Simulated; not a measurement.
## BN (Qingsongite): second-harmonic generation and kin

Aim: the second-order susceptibility of BN (Qingsongite), which has no centre of inversion.

Calculated with an electronic-structure code; DFT, PBE, plane-wave PAW, default files, scalar-relativistic, independent-particle optical response without local fields.

This is a report of a sequence of runs, with most program output left out.

## 1. Starting point

It takes space group F-43m (No. 216, cubic). Conventional cell: a = 3.615 Å, b = 3.615 Å, c = 3.615 Å, α = 90.00°, β = 90.00°, γ = 90.00°. Nearest to N lie 4 B at 1.57 Å. Nearest to B lie 4 N at 1.57 Å. Farther neighbours and most contacts between anions are not listed.

## 2. Ground state and bands

The self-consistent density comes first; it also tells whether there is a gap, which decides the occupations and the need for a Drude term.

This step: DFT, PBE, plane-wave PAW, default files, scalar-relativistic, ground state.

The input, input.yaml:

```yaml
crystal:
  lattice:
    - [0.0, 1.8075, 1.8075]
    - [1.8075, 0.0, 1.8075]
    - [1.8075, 1.8075, 0.0]
  atoms:
    - { symbol: "N", position: [0.75, 0.75, 0.75] }
    - { symbol: B, position: [0.0, 0.0, 0.0] }
kpoints:
  mp_grid: { grid: [11, 11, 11] }
  band_path:
    path:
      - [[0.0, 0.0, 0.0], [0.5, 0.0, 0.5], [0.5, 0.25, 0.75], [0.375, 0.375, 0.75], [0.0, 0.0, 0.0], [0.5, 0.5, 0.5], [0.625, 0.25, 0.625], [0.5, 0.25, 0.75], [0.5, 0.5, 0.5], [0.375, 0.375, 0.75]]
      - [[0.625, 0.25, 0.625], [0.5, 0.0, 0.5]]
    npoints: 6
scf:
  occupations: { method: fermi_dirac, width: 0.05 }
  n_extra_bands: 6
hamiltonian:
  xc: pbe
  pseudopotentials: { kind: paw }
output:
  forces: true
  stress: true
  populations: true
  write_bands: true
  write_density: true
  write_potential: true
  elf: true
  volumetric_format: npy
```

Run with:

```bash
dft run input.yaml --threads 4 --pin off --max-ram 8192MiB --backend cpu --events-out ev --progress --plain --runs-dir out
```

The job ended after 0.21 s (4 threads of AMD EPYC 9R45, shared host; peak memory 0.33 GiB; 0.56 s of CPU time).

Read-outs, printed or worked out from the files:

```
free energy                  : -542.2749 eV
Fermi energy                 : 13.45 eV
gap by band count            : 4.575 eV
electrons                    : 8
symmetry operations          : 24
pressure                     : 3.028 GPa
gap on the k-mesh            : 4.575 eV
volume                       : 11.81 Å³
gap on the path              : 4.472 eV
least direct gap on the path : 8.831 eV
```

There is a gap, 4.47 eV on the path. The cell is left with a pressure of 3.0 GPa, as it stands unrelaxed at this level.

## 3. Spectrum

With the density converged, the vertical transitions are summed over the zone.

This step: DFT, PBE, plane-wave PAW, default files, scalar-relativistic, independent-particle optical response without local fields.

input.yaml, the sections that differ from step 2:

```yaml
kpoints:
  mp_grid: { grid: [11, 11, 11] }
scf:
  occupations: { method: fixed }
output:
  optics:
    e_range: [0, 22]
    de: 0.05
    sigma: 0.2
    nscf_kmesh: { grid: [16, 16, 16] }
    bands: { spectra_wanted_up_to: 22 }
# crystal, hamiltonian: as in step 2
```

Run time: 1.1 s. Hardware: 4 threads; peak memory 0.48 GiB.

This step gave:

```
electronic dielectric constant ε∞, mean over x, y and z (by symmetry where fewer were run) : 4.707
absorption onset, first axis (α over 10⁴ cm⁻¹, or the direct gap if that lies higher)      : 8.831 eV
main peak of Im epsilon, first axis                                                        : 12.03 eV
least direct gap on the mesh                                                               : 8.831 eV
bands summed                                                                               : 13
spectra valid up to                                                                        : 27.72 eV
program's estimate of the k-sum error in Im epsilon                                        : 0.12 %
electrons in the f-sum                                                                     : 6.583
```

Im ε, any direction against photon energy; read off at these points:

```csv
photon energy (eV),"Im ε, any direction"
8.0,0
8.5,0.0108
9.0,1.66
9.5,4.52
10.0,8.00
10.5,8.55
11.0,10.2
11.5,13.2
12.0,17.7
12.5,12.6
13.0,8.62
13.5,6.69
14.0,5.62
14.5,6.86
15.0,5.76
15.5,4.71
16.0,3.87
16.5,3.24
17.0,2.71
17.5,2.39
18.0,1.94
18.5,1.63
19.0,1.39
19.5,1.19
20.0,1.03
20.5,0.988
21.0,1.17
21.5,1.10
22.0,1.10
```

The Im ε, any direction has its highest peak at 12.1 eV. 

## 4. Second-order susceptibility

Perturbation theory gives the static χ(2) as a third derivative of the energy, with local fields and without empty bands; it vanishes with a centre of inversion.

This step: DFT, PBE, plane-wave PAW, default files, scalar-relativistic, static second-order response by perturbation theory.

input.yaml, the sections that differ from step 3:

```yaml
dielectric:
  raman: true
# crystal, kpoints, scf, hamiltonian: as in step 3
# output: removed
```

Wall time 8.3 s (4 threads); peak memory 0.75 GiB.

Numbers from this step:

| Item | Value |
| --- | --- |
| largest chi(2) component at low energy | 5.451 pm/V |

Static second-order susceptibility; symmetry ties some of these components together. Chi2, by row:

```csv
component,χ(2) (pm/V),d (pm/V)
xyz,-5.45,-2.73
```

## 5. Outcome

```json
{"gap on the path": "4.47 eV", "least direct gap on the path": "8.83 eV", "electronic dielectric constant ε∞, mean over x, y and z (by symmetry where fewer were run) (independent particles)": "4.71", "absorption onset, first axis (α over 10⁴ cm⁻¹, or the direct gap if that lies higher)": "8.83 eV", "main peak of Im epsilon, first axis": "12.0 eV", "largest chi(2) component at low energy (second-order susceptibility)": "5.45 pm/V"}
```

In words: The largest component at low energy is 5.45 pm/V. In the base spectrum excitons and phonon-assisted transitions are missing, and so are local fields; PBE gaps are as a rule too small, which pulls the onset down and ε∞ up. In the base run ε includes the program's bounded estimate of what the bands above those summed add.

[Logs are printed without paths, hosts, clocks, repeated set-up lines and the standing remarks that a program may print on its own settings, such as how far it seeks lower states.]

[Hosts, paths, dates, database ids (printed as entryN), source tags and the programs' standing remarks are cut or masked in the printed files.]
